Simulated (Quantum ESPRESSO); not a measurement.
# Band extrema and thermoelectric coefficients of K2Se, part 3 of 5

Wanted: the gap, valleys, effective masses and constant-relaxation-time transport of K2Se.

Quantum ESPRESSO 7.5; DFT LDA, scalar-relativistic, plane waves, GBRV ultrasoft pseudopotentials.

So far, gap on the ground-state mesh (eV): step 2 (a first look on a coarse mesh) 1.89; step 3 (relaxation) 2.11. The relaxed cell has a = 7.407 Å (conventional setting).

## 4. Ground state

The self-consistent density of the unstrained cell, on which its band runs build.

The input, scf.in:

```
 &control
    calculation='scf',
    prefix='x',
    outdir='./tmp',
    pseudo_dir='./pseudo',
    tprnfor=.true.,
    tstress=.true.,
 /
 &system
    ibrav=0,
    nat=3,
    ntyp=2,
    ecutwfc=40.0,
    ecutrho=240.0,
    occupations='fixed',
    nbnd=14,
 /
 &electrons
    conv_thr=1.0d-12,
    mixing_beta=0.7,
    electron_maxstep=100,
 /
ATOMIC_SPECIES
 K      39.0983  K.upf
 Se     78.9710  Se.upf
CELL_PARAMETERS angstrom
     0.000000000    3.703401391    3.703401391
     3.703401391    0.000000000    3.703401391
     3.703401391    3.703401391    0.000000000
ATOMIC_POSITIONS crystal
 K      0.250000000   0.250000000   0.250000000
 K      0.750000000   0.750000000   0.750000000
 Se     0.000000000   0.000000000   0.000000000
K_POINTS automatic
 6 6 6 0 0 0
```

Launch:

```sh
OMP_NUM_THREADS=1 mpirun -n 4 pw.x -nk 4 -in scf.in > scf.out
```

Output:

```text
[banner, memory and clock lines left out]
Program PWSCF v.7.5

     Message from routine setup:
     using ibrav=0 with symmetry is DISCOURAGED, use correct ibrav instead

     G-vector sticks info

     bravais-lattice index     =            0
     lattice parameter (alat)  =       9.8973  a.u.
     unit-cell volume          =     685.5339 (a.u.)^3
     number of atoms/cell      =            3
     number of atomic types    =            2
     number of electrons       =        24.00
     number of Kohn-Sham states=           14
     kinetic-energy cutoff     =      40.0000  Ry
     charge density cutoff     =     240.0000  Ry
     scf convergence threshold =      1.0E-12
     mixing beta               =       0.7000
     number of iterations used =            8  plain     mixing
     Exchange-correlation= SLA  PZ   NOGX NOGC
                           (   1   1   0   0   0   0   0)

     celldm(1)=   9.897253  celldm(2)=   0.000000  celldm(3)=   0.000000
     celldm(4)=   0.000000  celldm(5)=   0.000000  celldm(6)=   0.000000

     crystal axes: (cart. coord. in units of alat)
               a(1) = (   0.000000   0.707107   0.707107 )
               a(2) = (   0.707107   0.000000   0.707107 )
               a(3) = (   0.707107   0.707107   0.000000 )

     reciprocal axes: (cart. coord. in units 2 pi/alat)
               b(1) = ( -0.707107  0.707107  0.707107 )
               b(2) = (  0.707107 -0.707107  0.707107 )
               b(3) = (  0.707107  0.707107 -0.707107 )

     PseudoPot. # 1 for K  read from file:
     ./pseudo/K.upf
     Pseudo is Ultrasoft + core correction, Zval =  9.0
     Using radial grid of  841 points,  6 beta functions with:
                l(1) =   0
                l(2) =   0
                l(3) =   1
                l(4) =   1
                l(5) =   2
                l(6) =   2
     Q(r) pseudized with  6 coefficients,  rinner =    1.500   1.500   1.500
                                                       1.500   1.500

     PseudoPot. # 2 for Se read from file:
     ./pseudo/Se.upf
     Pseudo is Ultrasoft + core correction, Zval =  6.0
     Using radial grid of  877 points,  6 beta functions with:
                l(1) =   0
                l(2) =   0
                l(3) =   1
                l(4) =   1
                l(5) =   2
                l(6) =   2
     Q(r) pseudized with  8 coefficients,  rinner =    1.300   1.300   1.300
                                                       1.300   1.300

     atomic species   valence    mass     pseudopotential
     K                 9.00    39.09830     K ( 1.00)
     Se                6.00    78.97100     Se( 1.00)

     48 Sym. Ops., with inversion, found

   Cartesian axes

     site n.     atom                  positions (alat units)
         1        K      tau(   1) = (   0.3535534   0.3535534   0.3535534  )
         2        K      tau(   2) = (   1.0606602   1.0606602   1.0606602  )
         3        Se     tau(   3) = (   0.0000000   0.0000000   0.0000000  )

     number of k points=    16
                       cart. coord. in units 2pi/alat
        k(    1) = (   0.0000000   0.0000000   0.0000000), wk =   0.0092593
        k(    2) = (   0.1178511   0.1178511  -0.1178511), wk =   0.0740741
        k(    3) = (   0.2357023   0.2357023  -0.2357023), wk =   0.0740741
        k(    4) = (  -0.3535534  -0.3535534   0.3535534), wk =   0.0370370
        k(    5) = (   0.2357023   0.0000000  -0.0000000), wk =   0.0555556
        k(    6) = (   0.3535534   0.1178511  -0.1178511), wk =   0.2222222
        k(    7) = (  -0.2357023  -0.4714045   0.4714045), wk =   0.2222222
        k(    8) = (  -0.1178511  -0.3535534   0.3535534), wk =   0.2222222
        k(    9) = (   0.0000000  -0.2357023   0.2357023), wk =   0.1111111
        k(   10) = (   0.4714045   0.0000000  -0.0000000), wk =   0.0555556
        k(   11) = (  -0.1178511  -0.5892557   0.5892557), wk =   0.2222222
        k(   12) = (  -0.0000000  -0.4714045   0.4714045), wk =   0.1111111
        k(   13) = (  -0.7071068   0.0000000   0.0000000), wk =   0.0277778
        k(   14) = (  -0.2357023  -0.4714045   0.7071068), wk =   0.2222222
        k(   15) = (  -0.1178511  -0.3535534   0.5892557), wk =   0.2222222
        k(   16) = (  -0.7071068   0.2357023   0.0000000), wk =   0.1111111

     Dense  grid:    43143 G-vectors     FFT dimensions: (  50,  50,  50)

     Smooth grid:    23409 G-vectors     FFT dimensions: (  40,  40,  40)

     Initial potential from superposition of free atoms

     starting charge      22.9944, renormalised to      24.0000
     Starting wfcs are   20 randomized atomic wfcs

     per-process dynamical memory:    59.6 Mb

     Self-consistent Calculation

     iteration #  1     ecut=    40.00 Ry     beta= 0.70
     Davidson diagonalization with overlap
     ethr =  1.00E-02,  avg # of iterations =  4.1

     total energy              =    -157.11004544 Ry
     estimated scf accuracy    <       0.48094459 Ry

     iteration #  2     ecut=    40.00 Ry     beta= 0.70
     Davidson diagonalization with overlap
     ethr =  2.00E-03,  avg # of iterations =  4.3

     total energy              =    -157.30737978 Ry
     estimated scf accuracy    <       0.24816871 Ry

     iteration #  3     ecut=    40.00 Ry     beta= 0.70
     Davidson diagonalization with overlap
     ethr =  1.03E-03,  avg # of iterations =  2.4

     total energy              =    -157.34880352 Ry
     estimated scf accuracy    <       0.00870586 Ry

     iteration #  4     ecut=    40.00 Ry     beta= 0.70
     Davidson diagonalization with overlap
     c_bands:  1 eigenvalues not converged
     c_bands:  1 eigenvalues not converged
     ethr =  3.63E-05,  avg # of iterations = 14.8

     total energy              =    -157.36062059 Ry
     estimated scf accuracy    <       0.00342008 Ry

     iteration #  5     ecut=    40.00 Ry     beta= 0.70
     Davidson diagonalization with overlap
     ethr =  1.43E-05,  avg # of iterations =  4.6

     total energy              =    -157.36204548 Ry
     estimated scf accuracy    <       0.00127522 Ry

     iteration #  6     ecut=    40.00 Ry     beta= 0.70
     Davidson diagonalization with overlap
     ethr =  5.31E-06,  avg # of iterations =  2.4

     total energy              =    -157.36207477 Ry
     estimated scf accuracy    <       0.00021093 Ry

     iteration #  7     ecut=    40.00 Ry     beta= 0.70
     Davidson diagonalization with overlap
     ethr =  8.79E-07,  avg # of iterations =  5.2

     total energy              =    -157.36222806 Ry
     estimated scf accuracy    <       0.00010587 Ry

     iteration #  8     ecut=    40.00 Ry     beta= 0.70
     Davidson diagonalization with overlap
     ethr =  4.41E-07,  avg # of iterations =  2.3

     total energy              =    -157.36224210 Ry
     estimated scf accuracy    <       0.00000972 Ry

     iteration #  9     ecut=    40.00 Ry     beta= 0.70
     Davidson diagonalization with overlap
     ethr =  4.05E-08,  avg # of iterations =  9.9

     total energy              =    -157.36225679 Ry
     estimated scf accuracy    <       0.00000046 Ry

     iteration # 10     ecut=    40.00 Ry     beta= 0.70
     Davidson diagonalization with overlap
     ethr =  1.91E-09,  avg # of iterations = 12.8

     total energy              =    -157.36225876 Ry
     estimated scf accuracy    <       0.00000077 Ry

     iteration # 11     ecut=    40.00 Ry     beta= 0.70
     Davidson diagonalization with overlap
     ethr =  1.91E-09,  avg # of iterations =  2.0

     total energy              =    -157.36225793 Ry
     estimated scf accuracy    <       0.00000121 Ry

     iteration # 12     ecut=    40.00 Ry     beta= 0.70
     Davidson diagonalization with overlap
     ethr =  1.91E-09,  avg # of iterations =  5.0

     total energy              =    -157.36225848 Ry
     estimated scf accuracy    <       0.00000085 Ry

     iteration # 13     ecut=    40.00 Ry     beta= 0.70
     Davidson diagonalization with overlap
     ethr =  1.91E-09,  avg # of iterations =  2.0

     total energy              =    -157.36225833 Ry
     estimated scf accuracy    <       0.00000035 Ry

     iteration # 14     ecut=    40.00 Ry     beta= 0.70
     Davidson diagonalization with overlap
     ethr =  1.47E-09,  avg # of iterations =  4.1

     total energy              =    -157.36225843 Ry
     estimated scf accuracy    <          1.7E-09 Ry

     iteration # 15     ecut=    40.00 Ry     beta= 0.70
     Davidson diagonalization with overlap
     c_bands:  2 eigenvalues not converged
     c_bands:  2 eigenvalues not converged
     c_bands:  1 eigenvalues not converged
     ethr =  7.04E-12,  avg # of iterations = 22.4

     total energy              =    -157.36225845 Ry
     estimated scf accuracy    <          1.6E-09 Ry

     iteration # 16     ecut=    40.00 Ry     beta= 0.70
     Davidson diagonalization with overlap
     ethr =  6.74E-12,  avg # of iterations =  5.3

     total energy              =    -157.36225845 Ry
     estimated scf accuracy    <          4.3E-09 Ry

     iteration # 17     ecut=    40.00 Ry     beta= 0.70
     Davidson diagonalization with overlap
     ethr =  6.74E-12,  avg # of iterations =  1.0

     total energy              =    -157.36225845 Ry
     estimated scf accuracy    <          3.7E-09 Ry

     iteration # 18     ecut=    40.00 Ry     beta= 0.70
     Davidson diagonalization with overlap
     ethr =  6.74E-12,  avg # of iterations =  4.1

     total energy              =    -157.36225845 Ry
     estimated scf accuracy    <          1.1E-12 Ry

     iteration # 19     ecut=    40.00 Ry     beta= 0.70
     Davidson diagonalization with overlap
     c_bands:  1 eigenvalues not converged
     ethr =  1.00E-13,  avg # of iterations = 17.9

     End of self-consistent calculation

          k = 0.0000 0.0000 0.0000 (  2891 PWs)   bands (ev):

   -26.0806 -25.9902  -9.8866  -9.8866  -9.8866  -9.6293  -9.6293  -9.6293
    -7.4448   2.4954   2.4954   2.4954   4.8546   7.8964

          k = 0.1179 0.1179-0.1179 (  2911 PWs)   bands (ev):

   -26.0742 -25.9960  -9.8833  -9.8720  -9.8720  -9.6917  -9.6494  -9.6494
    -7.3675   2.2662   2.5360   2.5360   5.4859   7.9361

          k = 0.2357 0.2357-0.2357 (  2929 PWs)   bands (ev):

   -26.0571 -26.0119  -9.9022  -9.8300  -9.8300  -9.7768  -9.7016  -9.7016
    -7.2283   2.0270   2.6183   2.6183   6.5758   8.0974

          k =-0.3536-0.3536 0.3536 (  2914 PWs)   bands (ev):

   -26.0342 -26.0341  -9.9336  -9.7911  -9.7754  -9.7754  -9.7609  -9.7609
    -7.1649   1.9667   2.6599   2.6599   7.4132   7.4420

          k = 0.2357 0.0000-0.0000 (  2910 PWs)   bands (ev):

   -26.0726 -25.9974  -9.9050  -9.9050  -9.8060  -9.7812  -9.6190  -9.6190
    -7.3453   2.1850   2.5607   2.5607   5.6776   7.6613

          k = 0.3536 0.1179-0.1179 (  2933 PWs)   bands (ev):

   -26.0605 -26.0084  -9.9463  -9.9027  -9.8786  -9.7312  -9.6424  -9.6306
    -7.2341   2.0224   2.5868   2.6330   6.4632   7.5883

          k =-0.2357-0.4714 0.4714 (  2937 PWs)   bands (ev):

   -26.0415 -26.0265 -10.0198  -9.8801  -9.8626  -9.7026  -9.6767  -9.6616
    -7.1519   2.0342   2.5361   2.6810   6.7684   7.8099

          k =-0.1179-0.3536 0.3536 (  2922 PWs)   bands (ev):

   -26.0472 -26.0211 -10.0080  -9.8598  -9.7929  -9.7670  -9.7432  -9.6164
    -7.1708   2.0678   2.5161   2.6561   6.8090   7.7728

          k = 0.0000-0.2357 0.2357 (  2918 PWs)   bands (ev):

   -26.0648 -26.0046  -9.9411  -9.8307  -9.8139  -9.7901  -9.7135  -9.6089
    -7.2749   2.1155   2.5538   2.5834   6.2201   7.8875

          k = 0.4714 0.0000-0.0000 (  2918 PWs)   bands (ev):

   -26.0566 -26.0115 -10.0488  -9.9409  -9.9409  -9.6396  -9.5982  -9.5982
    -7.1801   1.8799   2.6856   2.6856   6.2920   7.9903

          k =-0.1179-0.5893 0.5893 (  2927 PWs)   bands (ev):

   -26.0467 -26.0207 -10.1266  -9.9410  -9.9329  -9.6184  -9.6115  -9.5819
    -7.1243   1.9261   2.6102   2.7234   6.1451   7.9276

          k =-0.0000-0.4714 0.4714 (  2936 PWs)   bands (ev):

   -26.0338 -26.0337 -10.1105  -9.9154  -9.8787  -9.6818  -9.6641  -9.5717
    -7.1207   2.1924   2.3306   2.7086   6.3598   7.9847

          k =-0.7071 0.0000 0.0000 (  2954 PWs)   bands (ev):

   -26.0486 -26.0186 -10.1695  -9.9597  -9.9597  -9.5880  -9.5880  -9.5546
    -7.1096   1.8089   2.7446   2.7446   5.9177   7.6571

          k =-0.2357-0.4714 0.7071 (  2938 PWs)   bands (ev):

   -26.0490 -26.0190 -10.0557  -9.9411  -9.8543  -9.7022  -9.6506  -9.5894
    -7.1571   2.0308   2.5203   2.6809   6.4746   8.0372

          k =-0.1179-0.3536 0.5893 (  2944 PWs)   bands (ev):

   -26.0338 -26.0338 -10.1048  -9.9598  -9.7827  -9.7791  -9.6007  -9.5959
    -7.1207   2.1777   2.3465   2.7083   6.3592   8.1806

          k =-0.7071 0.2357 0.0000 (  2934 PWs)   bands (ev):

   -26.0411 -26.0261 -10.1506  -9.9806  -9.8693  -9.6843  -9.5798  -9.5622
    -7.1068   2.0283   2.4927   2.7287   6.0894   7.9699

     highest occupied, lowest unoccupied level (ev):     2.7446    4.8546

!    total energy              =    -157.36225845 Ry
     estimated scf accuracy    <          4.6E-13 Ry

     The total energy is the sum of the following terms:
     one-electron contribution =     -53.34740880 Ry
     hartree contribution      =      33.04160140 Ry
     xc contribution           =     -47.21055714 Ry
     ewald contribution        =     -89.84589390 Ry

     convergence has been achieved in  19 iterations

     Forces acting on atoms (cartesian axes, Ry/au):

     atom    1 type  1   force =     0.00000000    0.00000000    0.00000000
     atom    2 type  1   force =    -0.00000000   -0.00000000    0.00000000
     atom    3 type  2   force =    -0.00000000   -0.00000000    0.00000000

     Total force =     0.000000     Total SCF correction =     0.000000

     Computing stress (Cartesian axis) and pressure

          total   stress  (Ry/bohr**3)                   (kbar)     P=       -4.02
  -0.00002733   0.00000000   0.00000000           -4.02        0.00        0.00
   0.00000000  -0.00002733   0.00000000            0.00       -4.02        0.00
   0.00000000   0.00000000  -0.00002733            0.00        0.00       -4.02

     XML data file, charge density, pseudopotentials, collected wavefunctions
```

It took 11 s on 4 MPI ranks of Arm Neoverse V2, shared host; peak memory 0.1 GiB.

At this level the gap is 2.11 eV on the k-mesh of the self-consistent run, which can miss the band edges.

(Continued in part 4 of 5.)

[Launcher and loader lines and one remark on files are left out of these logs.]

[Logs are printed without paths, hosts, clocks, repeated set-up lines and the standing remarks that a program may print on its own settings, such as how far it seeks lower states.]

[Hosts, paths, dates, database ids (printed as entryN), source tags and the programs' standing remarks are cut or masked in the printed files.]
